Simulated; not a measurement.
# The substitutional impurity Lu_Sn in SnO2 (P4_2/mnm) at charge 0

Wanted: the geometry of Lu_Sn at charge 0 in SnO2 (P4_2/mnm), and the states that it brings. We take a cell of 72 host atoms with 1 Sn taken out and 1 Lu put in.

Main program and level: unnamed code; plane-wave PAW DFT, r2SCAN; relaxation and single points of a defect supercell.

## Step 1: Set-up

The cell holds 72 atoms: 23 Sn, 48 O and 1 Lu. Cell: a = 9.516 Å, b = 9.516 Å, c = 9.602 Å, α = 90.0°, β = 90.0°, γ = 90.0°. It derives from SnO2 (space group P4_2/mnm). Nearest the centre at fractional (0.500, 0.500, 0.667): Lu68 at 0.00 Å, O71 at 2.06 Å, O18 at 2.06 Å, O28 at 2.07 Å, O45 at 2.07 Å, O34 at 2.07 Å, O51 at 2.07 Å, Sn62 at 3.20 Å.

The host's dielectric constants go in as inputs: (4.60, 4.60, 4.91) for the electrons alone, (13.48, 13.48, 10.42) with the ions, from a response run on this crystal (DFPT, PBEsol) at that run's own cell.

The cell's shortest repeat is 9.5 Å.

The run is spin-polarised, with the moment locked to 1 μB.

## Step 2: Relaxation, r2SCAN

Random displacements of about 0.05 Å break the site symmetry at the start, so that the relaxation can reach a distorted minimum if there is one. Forces are taken at one point at (¼, ¼, ¼). The electron count is odd, so at least one spin is unpaired; this run locks the moment at 1 μB.

q0_M1.relax/input.yaml reads:

```yaml
crystal:
  lattice:
    - [9.51550307, 0.0, 0.0]
    - [0.0, 9.51550307, 0.0]
    - [0.0, 0.0, 9.60204439]
  atoms:
    - { symbol: Sn, position: [0.25, 0.25, 0.16666667] }
    - { symbol: Sn, position: [0.0, 0.0, 0.0] }
    - { symbol: O, position: [0.09702862, 0.40297138, 0.16666667] }
    - { symbol: O, position: [0.40297138, 0.09702862, 0.16666667] }
    - { symbol: O, position: [0.15297138, 0.15297138, 0.0] }
    - { symbol: O, position: [0.34702862, 0.34702862, 0.0] }
    - { symbol: Sn, position: [0.25, 0.25, 0.5] }
    - { symbol: Sn, position: [0.0, 0.0, 0.33333333] }
    - { symbol: O, position: [0.09702862, 0.40297138, 0.5] }
    - { symbol: O, position: [0.40297138, 0.09702862, 0.5] }
    - { symbol: O, position: [0.15297138, 0.15297138, 0.33333333] }
    - { symbol: O, position: [0.34702862, 0.34702862, 0.33333333] }
    - { symbol: Sn, position: [0.25, 0.25, 0.83333333] }
    - { symbol: Sn, position: [0.0, 0.0, 0.66666667] }
    - { symbol: O, position: [0.09702862, 0.40297138, 0.83333333] }
    - { symbol: O, position: [0.40297138, 0.09702862, 0.83333333] }
    - { symbol: O, position: [0.15297138, 0.15297138, 0.66666667] }
    - { symbol: O, position: [0.34702862, 0.34702862, 0.66666667] }
    - { symbol: Sn, position: [0.25, 0.75, 0.16666667] }
    - { symbol: Sn, position: [0.0, 0.5, 0.0] }
    - { symbol: O, position: [0.09702862, 0.90297138, 0.16666667] }
    - { symbol: O, position: [0.40297138, 0.59702862, 0.16666667] }
    - { symbol: O, position: [0.15297138, 0.65297138, 0.0] }
    - { symbol: O, position: [0.34702862, 0.84702862, 0.0] }
    - { symbol: Sn, position: [0.25, 0.75, 0.5] }
    - { symbol: Sn, position: [0.0, 0.5, 0.33333333] }
    - { symbol: O, position: [0.09702862, 0.90297138, 0.5] }
    - { symbol: O, position: [0.40297138, 0.59702862, 0.5] }
    - { symbol: O, position: [0.15297138, 0.65297138, 0.33333333] }
    - { symbol: O, position: [0.34702862, 0.84702862, 0.33333333] }
    - { symbol: Sn, position: [0.25, 0.75, 0.83333333] }
    - { symbol: Sn, position: [0.0, 0.5, 0.66666667] }
    - { symbol: O, position: [0.09702862, 0.90297138, 0.83333333] }
    - { symbol: O, position: [0.40297138, 0.59702862, 0.83333333] }
    - { symbol: O, position: [0.15297138, 0.65297138, 0.66666667] }
    - { symbol: O, position: [0.34702862, 0.84702862, 0.66666667] }
    - { symbol: Sn, position: [0.75, 0.25, 0.16666667] }
    - { symbol: Sn, position: [0.5, 0.0, 0.0] }
    - { symbol: O, position: [0.59702862, 0.40297138, 0.16666667] }
    - { symbol: O, position: [0.90297138, 0.09702862, 0.16666667] }
    - { symbol: O, position: [0.65297138, 0.15297138, 0.0] }
    - { symbol: O, position: [0.84702862, 0.34702862, 0.0] }
    - { symbol: Sn, position: [0.75, 0.25, 0.5] }
    - { symbol: Sn, position: [0.5, 0.0, 0.33333333] }
    - { symbol: O, position: [0.59702862, 0.40297138, 0.5] }
    - { symbol: O, position: [0.90297138, 0.09702862, 0.5] }
    - { symbol: O, position: [0.65297138, 0.15297138, 0.33333333] }
    - { symbol: O, position: [0.84702862, 0.34702862, 0.33333333] }
    - { symbol: Sn, position: [0.75, 0.25, 0.83333333] }
    - { symbol: Sn, position: [0.5, 0.0, 0.66666667] }
    - { symbol: O, position: [0.59702862, 0.40297138, 0.83333333] }
    - { symbol: O, position: [0.90297138, 0.09702862, 0.83333333] }
    - { symbol: O, position: [0.65297138, 0.15297138, 0.66666667] }
    - { symbol: O, position: [0.84702862, 0.34702862, 0.66666667] }
    - { symbol: Sn, position: [0.75, 0.75, 0.16666667] }
    - { symbol: Sn, position: [0.5, 0.5, 0.0] }
    - { symbol: O, position: [0.59702862, 0.90297138, 0.16666667] }
    - { symbol: O, position: [0.90297138, 0.59702862, 0.16666667] }
    - { symbol: O, position: [0.65297138, 0.65297138, 0.0] }
    - { symbol: O, position: [0.84702862, 0.84702862, 0.0] }
    - { symbol: Sn, position: [0.75, 0.75, 0.5] }
    - { symbol: Sn, position: [0.5, 0.5, 0.33333333] }
    - { symbol: O, position: [0.59702862, 0.90297138, 0.5] }
    - { symbol: O, position: [0.90297138, 0.59702862, 0.5] }
    - { symbol: O, position: [0.65297138, 0.65297138, 0.33333333] }
    - { symbol: O, position: [0.84702862, 0.84702862, 0.33333333] }
    - { symbol: Sn, position: [0.75, 0.75, 0.83333333] }
    - { symbol: Lu, position: [0.5, 0.5, 0.66666667] }
    - { symbol: O, position: [0.59702862, 0.90297138, 0.83333333] }
    - { symbol: O, position: [0.90297138, 0.59702862, 0.83333333] }
    - { symbol: O, position: [0.65297138, 0.65297138, 0.66666667] }
    - { symbol: O, position: [0.84702862, 0.84702862, 0.66666667] }
  host:
    repeats: [2, 2, 3]
    atoms:
      - { symbol: Sn, position: [0.5, 0.5, 0.5] }
      - { symbol: Sn, position: [0.0, 0.0, 0.0] }
      - { symbol: O, position: [0.19405723, 0.80594277, 0.5] }
      - { symbol: O, position: [0.80594277, 0.19405723, 0.5] }
      - { symbol: O, position: [0.30594277, 0.30594277, 0.0] }
      - { symbol: O, position: [0.69405723, 0.69405723, 0.0] }
basis:
  ecutwfc: 500
  xc_grid: 2
hamiltonian:
  xc: r2scan
  pseudopotentials: { kind: paw, paw: { folder: soft_1 } }
kpoints:
  mp_grid: { grid: [1, 1, 1], shift: [0.25, 0.25, 0.25] }
magnetization:
  spin_polarized: true
  initial_magnetization: 1
  spin_locking: { lock_magnetization: hard }
scf:
  occupations: { method: fixed }
  max_iter: 100
output:
  forces: true
  charged_corrections:
    epsilon: [4.6, 4.6, 4.91]
    static_epsilon: [13.48, 13.48, 10.42]
    defect_position: [0.5, 0.5, 0.666667]
relax:
  f_tol: 0.02
  max_steps: 80
  random_displacement: { amplitude: 0.05, seed: 6499 }
checkpoint:
  write: "../q0_M1.relax.run"
  compress: false
  write_wavefunctions: true
  write_every: 100000
```

Launch:

```
> dft run input.yaml --threads 4 --pin off --max-ram 15073MiB --backend cpu --events-out ev --progress --plain --runs-dir out
```

Numbers of over 12 decimals in the logs are rounded to 6 here.

Log:

```text
[... repeated set-up lines and file paths are left out, and long positions are rounded to six places ...]
Warning: This run holds its total moment fixed (magnetization.spin_locking.lock_magnetization: hard) and mixes its density by anderson or broyden (scf.mixing.algorithm, typed or taken by auto). [...]
Engine: dft, aarch64-unknown-linux-gnu
Pseudopotentials: kind: paw
Pseudopotential: Sn, paw, valence charge 14, recommended cutoff 500 eV (meta_gga), soft_1/Sn.paw
Pseudopotential: O, paw, valence charge 6, recommended cutoff 500 eV (meta_gga), soft_1/O.paw
Pseudopotential: Lu, paw, valence charge 25, recommended cutoff 500 eV (meta_gga), soft_1/Lu.paw
Functional definition: r2SCAN
  parameter k0 = 0.174
  parameter k1 = 0.065
  parameter a1 = 4.9479
  exchange = r2scan_x(k0 = k0, k1 = k1, a1 = a1)
  correlation = r2scan_c
Crystal: 72 atoms, lattice volume = 869.415 Å³
Basis set: ecut = 500 eV, 22119 PW (Γ), exchange–correlation on 144×144×144 points (8 copies of the dense FFT grid, shifted against one another)
Bands: 390, of which v1, the nominal top of the filled ones, is band 318 counted from 1 (317 counted from 0)
Symmetry: 1 space group operations
k-points: 1
Non-local potential: Sn, projectors of the file, l = 0: 2, l = 1: 2, l = 2: 2, l = 3: 1
Non-local potential: O, projectors of the file, l = 0: 2, l = 1: 2, l = 2: 1
Non-local potential: Lu, projectors of the file, l = 0: 3, l = 1: 2, l = 2: 2, l = 3: 3
PAW form: soft (Blöchl's): semilocal exchange-correlation on the pseudo side does not see the compensation charge
PAW frozen core: Sn, regenerated for the run's functional (the file was generated under x = pbe(κ = 0.804, μ = 0.219515), c = pbe(β = 0.066725))
PAW frozen core: O, regenerated for the run's functional (the file was generated under x = pbe(κ = 0.804, μ = 0.219515), c = pbe(β = 0.066725))
PAW frozen core: Lu, regenerated for the run's functional (the file was generated under x = pbe(κ = 0.804, μ = 0.219515), c = pbe(β = 0.066725))
PAW one-centre angular grid: Sn, 590 points (default); XC on 160 Gauss nodes
PAW one-centre angular grid: O, 302 points (default); XC on 160 Gauss nodes
PAW one-centre angular grid: Lu, 974 points (default); XC on 160 Gauss nodes
Initial density: superposition of atomic densities (chi_scale 0.1, normalization cell, long waves kept (reshape's long-wave potential 0.35 eV rms))
Starting moments: Σ|m| = 1 μB on 72 of 72 sites
Initial wavefunctions: pseudopotential atomic-orbital guess
Functional: x = r2scan, c = r2scan; τ floored in thin density (d = 2e-4 eV/Å³)
SCF iter   1: F=—  HF=-180950.992624 eV  |F-HF|=—  |Δ(HF+E_count)|=         —  Δρ=4.38e-2 (↑4.38e-2 ↓4.35e-2)  dr2=8.42e1  dr2_τ=1.67e0  dr2_m=4.94e-2  M=1.000 μB ∫|m|=1.063 μB  β_m=1.20  ethr=3.10e-3  ⟨swp⟩=4.5  Hψ=2668  notcnv=0  defer=138
preconditioner: auto → Resta (q_TF=auto, 2.589 Å⁻¹)  ε∞=3.4  [insulator: Δε(μ)=0.217 eV  Ē_g=20.517 eV  n_scr=250 (ndim 8)  ℏωp=31.5 eV  f_vac=0.000  ε∞_Penn≈3.4]
spin=Collinear: Resta preconditioning applied to the charge; magnetization (m = ρ↑ − ρ↓) channel mixes plain (no charge-response kernel on spin).
SCF iter   2: F=—  HF=-180939.869134 eV  |F-HF|=—  |Δ(HF+E_count)|=    1.11e1  Δρ=2.84e-2 (↑2.84e-2 ↓2.84e-2)  dr2=3.26e1  dr2_τ=1.35e-1  dr2_m=1.13e-2  M=1.000 μB ∫|m|=1.194 μB  β_m=1.20  ethr=3.10e-3  ⟨swp⟩=3.0  Hψ=1783  notcnv=0  defer=137  κ⁻¹=1.0e0(r=1)
SCF iter   3: F=—  HF=-180936.071844 eV  |F-HF|=—  |Δ(HF+E_count)|=    3.80e0  Δρ=1.68e-2 (↑1.32e-2 ↓1.68e-2)  dr2=4.40e0  dr2_τ=8.37e-2  dr2_m=1.75e-1  M=1.000 μB ∫|m|=1.343 μB  β_m=1.20  ethr=3.10e-3  ⟨swp⟩=3.0  Hψ=1820  notcnv=0  defer=138  κ⁻¹=8.6e-2(r=2)
SCF iter   4: F=—  HF=-180935.926879 eV  |F-HF|=—  |Δ(HF+E_count)|=   1.45e-1  Δρ=9.71e-3 (↑9.63e-3 ↓9.71e-3)  dr2=1.70e0  dr2_τ=2.86e-2  dr2_m=6.01e-3  M=1.000 μB ∫|m|=1.236 μB  β_m=1.20  ethr=6.94e-4  ⟨swp⟩=2.5  Hψ=1236  notcnv=0  defer=141  κ⁻¹=2.3e-2(r=3)
SCF iter   5: F=—  HF=-180936.307175 eV  |F-HF|=—  |Δ(HF+E_count)|=   3.80e-1  Δρ=1.79e-2 (↑4.48e-3 ↓1.79e-2)  dr2=3.03e0  dr2_τ=1.43e-2  dr2_m=5.08e-1  M=1.000 μB ∫|m|=1.212 μB  β_m=1.20  ethr=2.68e-4  ⟨swp⟩=2.5  Hψ=1287  notcnv=0  defer=140  κ⁻¹=1.1e-2(r=4)
SCF iter   6: F=—  HF=-180936.277771 eV  |F-HF|=—  |Δ(HF+E_count)|=   2.94e-2  Δρ=1.63e-2 (↑4.50e-3 ↓1.63e-2)  dr2=2.57e0  dr2_τ=1.35e-2  dr2_m=4.02e-1  M=1.000 μB ∫|m|=1.205 μB  β_m=1.20  ethr=2.68e-4  ⟨swp⟩=1.5  Hψ=748  notcnv=0  defer=135  κ⁻¹=7.6e-5(r=5)
SCF iter   7: F=—  HF=-180936.511469 eV  |F-HF|=—  |Δ(HF+E_count)|=   2.34e-1  Δρ=1.78e-2 (↑3.10e-3 ↓1.78e-2)  dr2=3.00e0  dr2_τ=7.64e-3  dr2_m=5.31e-1  M=1.000 μB ∫|m|=1.213 μB  β_m=1.20  ethr=2.68e-4  ⟨swp⟩=2.0  Hψ=1386  notcnv=0  defer=141  κ⁻¹=7.6e-5(r=6)
SCF iter   8: F=—  HF=-180936.440243 eV  |F-HF|=—  |Δ(HF+E_count)|=   7.12e-2  Δρ=1.12e-2 (↑1.71e-3 ↓1.12e-2)  dr2=1.20e0  dr2_τ=2.93e-3  dr2_m=2.04e-1  M=1.000 μB ∫|m|=1.175 μB  β_m=1.20  ethr=2.68e-4  ⟨swp⟩=2.5  Hψ=688  notcnv=0  defer=138  κ⁻¹=2.2e-5(r=7)
SCF iter   9: F=—  HF=-180936.380265 eV  |F-HF|=—  |Δ(HF+E_count)|=   6.00e-2  Δρ=5.83e-3 (↑5.41e-4 ↓5.83e-3)  dr2=4.28e-1  dr2_τ=2.74e-3  dr2_m=7.07e-2  M=1.000 μB ∫|m|=1.159 μB  β_m=1.20  ethr=1.89e-4  ⟨swp⟩=2.5  Hψ=859  notcnv=0  defer=134  κ⁻¹=2.1e-5(r=8)
[...]
relax step   2: F+E_penalty+E_count = -180938.43313192 eV  Δ(F+E_penalty+E_count) = -2.056e0 eV  max|allowed force component| = 1.094e0 eV/Å  Δτ_max = 0.1146 Å  (17 SCF iters, dr2 threshold 1.00e-4 eV, accepted)
relax step   3: F+E_penalty+E_count = -180938.79438936 eV  Δ(F+E_penalty+E_count) = -3.613e-1 eV  max|allowed force component| = 1.633e-1 eV/Å  Δτ_max = 0.0589 Å  (10 SCF iters, dr2 threshold 7.48e-5 eV, accepted)
relax step   4: F+E_penalty+E_count = -180938.81023105 eV  Δ(F+E_penalty+E_count) = -1.584e-2 eV  max|allowed force component| = 3.476e-2 eV/Å  Δτ_max = 0.0232 Å  (11 SCF iters, dr2 threshold 1.67e-6 eV, accepted)
[...]
relax step   5: F+E_penalty+E_count = -180938.81091543 eV  Δ(F+E_penalty+E_count) = -6.844e-4 eV  max|allowed force component| = 7.467e-3 eV/Å  Δτ_max = 0.0045 Å  (11 SCF iters, accepted)
NSCF: frozen V_eff on 1 k-points
the band table was solved once a step of the walk had ended and its energy, with any forces and stress, was formed, with the checks that follow a solve (3356 applications of the Hamiltonian). They found nothing against the state; [...]
iter 1 solved again at ethr=2.32e-12 eV; its pass at ethr=3.10e-3 eV (dr2=1.47e-8 eV) is discarded
SCF iter   1: F=—  HF=-180938.810915 eV  |F-HF|=—  |Δ(HF+E_count)|=         —  Δρ=1.04e-6 (↑1.03e-6 ↓1.04e-6)  dr2=1.47e-8  dr2_τ=3.51e-10  dr2_m=1.33e-10  M=1.000 μB ∫|m|=1.193 μB  β_m=1.20  ethr=2.32e-12  ⟨swp⟩=2.0  Hψ=2780  notcnv=0
SCF iter   2: F=-180938.810915 eV  HF=-180938.810915 eV  |F-HF|=1.44e-8  |Δ(HF+E_count)|=   1.31e-8  Δρ=7.90e-7 (↑7.87e-7 ↓7.90e-7)  dr2=9.01e-9  dr2_τ=1.77e-10  dr2_m=1.05e-11  M=1.000 μB ∫|m|=1.193 μB  ethr=2.31e-12  ⟨swp⟩=3.0  Hψ=2057  notcnv=0
SCF 6 converged in 2 iterations: F = -180938.810915 eV  dr2 = 9.01e-9
NSCF: frozen V_eff on 1 k-points
the band table was solved once a step of the walk had ended and its energy, with any forces and stress, was formed, with the checks that follow a solve (2470 applications of the Hamiltonian). They found nothing against the state; [...]
SCF converged after 2 iterations
Stability not checked: this state was not tested for a lower state beside it, because the mixer in use, unlike msr1, does not test its closes by its own steps (another_mixer; see scf.mixing.algorithm and scf.lower_state_search)
Magnetization: 1.0000 μB (318.0000 up, 317.0000 down)
Absolute magnetization: 1.1946 μB (∫|ρ↑−ρ↓|, with the PAW one-centre terms)
Spin contamination: 0.0008 ħ² per cell (⟨S²⟩ above its minimum at these occupations)
Per-site moments (μB) at R_I (Å): [(-0.000643897, 0.848248), (-0.000440032, 0.846491), (0.019291, 0.848283), [... 69 left out ...]
Free energy (F): -180938.810915 eV
Harris-Foulkes:  -180938.810915 eV  (|F-HF|=1.44e-8)
Internal energy: -180938.810915 eV  (E = F + TS)
E sigma→0 (E₀):  -180938.810915 eV
Fermi energy:    8.868761 (↑ 8.810880, ↓ 8.868761) eV
--- Per-component energies (eV) ---
  E_band       = -1824.528868
  E_kinetic    = 12516.087397
  E_local      = -44788.169472  (includes V_loc(G=0)·N_el)
  E_nonlocal   = 6506.170500
  E_hartree    = 20169.267855
  E_xc         = -6249.889134
  E_vxc        = -7118.946119  (∫ρ·V_xc dr)
  E_paw        = -116551.432841  (= ΣΔE_a)
  E_vpaw       = -9723.200513  (= ΣTr[D̂ρ^β])
  E_aug_tail   = 0.014801  (compensation charges beyond the density's cutoff)
  E_vtau       = 444.978172  (kinetic-family band-sum trace: ∫τ·v_τ [+ j·A + Jᵃ·Aᵃ] dr)
  E_ewald      = -52556.912340
  E_core_change = 16.052318  (= ΣΔE_core)
  E_smearing   = -0.000000  (= −TS)
  E_closure    = 0.000000  (closes the sum)
  Σ components = -180938.810915   (vs F -180938.810915, Δ=0.00e0)
--- Forces (eV/Å), atoms counted from 1 ---
  atom   1  Sn    -0.00329656    -0.00160617     0.00171985
  atom   2  Sn     0.00067446    -0.00073068     0.00124293
  [... 15 atoms left out ...]
  atom  18  O     -0.00014246    -0.00108968     0.00240502
  [... 9 atoms left out ...]
  atom  28  O     -0.00063395     0.00198155     0.00042415
  [... 5 atoms left out ...]
  atom  34  O     -0.00025192     0.00278878    -0.00126295
  [... 10 atoms left out ...]
  atom  45  O     -0.00142743     0.00219238     0.00024568
  [... 5 atoms left out ...]
  atom  51  O     -0.00247813     0.00180322     0.00017505
  [... 1 atom left out ...]
  atom  53  O     -0.00091573    -0.00012394     0.00145152
  [... 2 atoms left out ...]
  atom  56  Sn     0.00099985    -0.00157212    -0.00091026
  [... 5 atoms left out ...]
  atom  62  Sn     0.00146205    -0.00045040    -0.00232044
  [... 5 atoms left out ...]
  atom  68  Lu     0.00226137     0.00238856     0.00243161
  [... 2 atoms left out ...]
  atom  71  O      0.00026346     0.00092045     0.00172156
  [... 1 atom left out ...]
  max |Σ_I F_I| component: 1.39e-3 eV/Å
--- Band table (eV) ---
  k-point 0 ↑: bands = ["-44.9933", "-15.4702", "-15.3336", "-15.3333", [... 382 left out ...] "20.9679", "21.0052", "21.0493", "21.1008"]
  k-point 0 ↓: bands = ["-44.9898", "-15.4661", "-15.3324", "-15.3309", [... 382 left out ...] "20.9769", "21.0160", "21.0574", "21.1103"]
--- Relaxed structure (5 steps of the walk, 5 accepted, 0 SCFs on fresh bases) ---
  F+E_penalty+E_count = -180938.81091543 eV   max|allowed force component| = 7.467e-3 eV/Å
  atoms:
    - { symbol: Sn, position: [0.249630, 0.250381, 0.167067] }
    - { symbol: Sn, position: [-0.000682, 0.000123, 0.000630] }
    [... 15 atoms left out ...]
    - { symbol: O, position: [0.339522, 0.340258, 0.667061] }
    [... 9 atoms left out ...]
    - { symbol: O, position: [0.398416, 0.600782, 0.489548] }
    [... 5 atoms left out ...]
    - { symbol: O, position: [0.398571, 0.600947, 0.844519] }
    [... 10 atoms left out ...]
    - { symbol: O, position: [0.600044, 0.399177, 0.489548] }
    [... 5 atoms left out ...]
    - { symbol: O, position: [0.600224, 0.399369, 0.844520] }
    [... 1 atom left out ...]
    - { symbol: O, position: [0.651685, 0.153969, 0.666970] }
    [... 2 atoms left out ...]
    - { symbol: Sn, position: [0.499333, 0.500105, 0.001481] }
    [... 5 atoms left out ...]
    - { symbol: Sn, position: [0.499359, 0.500120, 0.332600] }
    [... 5 atoms left out ...]
    - { symbol: Lu, position: [0.499345, 0.500105, 0.667022] }
    [... 2 atoms left out ...]
    - { symbol: O, position: [0.659189, 0.659935, 0.666981] }
    [... 1 atom left out ...]
```

The job ended after 9.2 min (4 threads of Arm Neoverse V2, shared host; peak memory 5 GiB; 36 min of CPU time).

The steps of the relaxation:

```
step  energy less that of the first step (eV)  largest force component (eV/Å)
   1                                   0.0000                          2.9093
   2                                  -2.0556                          1.0937
   3                                  -2.4168                          0.1633
   4                                  -2.4326                          0.0348
   5                                  -2.4333                          0.0075
```

The atoms that moved most (Å, from the sites as typed, ahead of the random displacement, the mean shift of all atoms taken out):

```
atom      dx      dy      dz  length
 O51   0.037  -0.035   0.104   0.116
 O45   0.035  -0.037  -0.104   0.116
 O34  -0.036   0.036   0.104   0.116
 O28  -0.037   0.035  -0.104   0.116
 O18  -0.065  -0.065   0.000   0.092
 O71   0.065   0.065   0.000   0.092
 O48   0.034  -0.022  -0.015   0.043
 O23  -0.034   0.022   0.015   0.043
```

The largest force component ends at 0.0075 eV/Å, within the tolerance of 0.02 eV/Å. The energy fell by 2.43 eV, counted from the randomly displaced start.

Neighbours of Lu68 at the end:

```
atom  distance (Å)
 O18         2.151
 O71         2.151
 O28         2.178
 O45         2.178
 O34         2.178
 O51         2.178
Sn62         3.211
Sn56         3.211
```

(Continued in part 2 of 2.)

[Logs are printed without paths, hosts, clocks, repeated set-up lines and the standing remarks that a program may print on its own settings, such as how far it seeks lower states.]

[Hosts, paths, dates, database ids (printed as entryN), source tags and the programs' standing remarks are cut or masked in the printed files.]

[A defect's name tells the site on which it was built; relaxed atoms can leave that site.]

[For some hosts the program warned that the k-mesh of the response run may be too coarse for force constants and the static dielectric constant; such warnings are not shown here.]
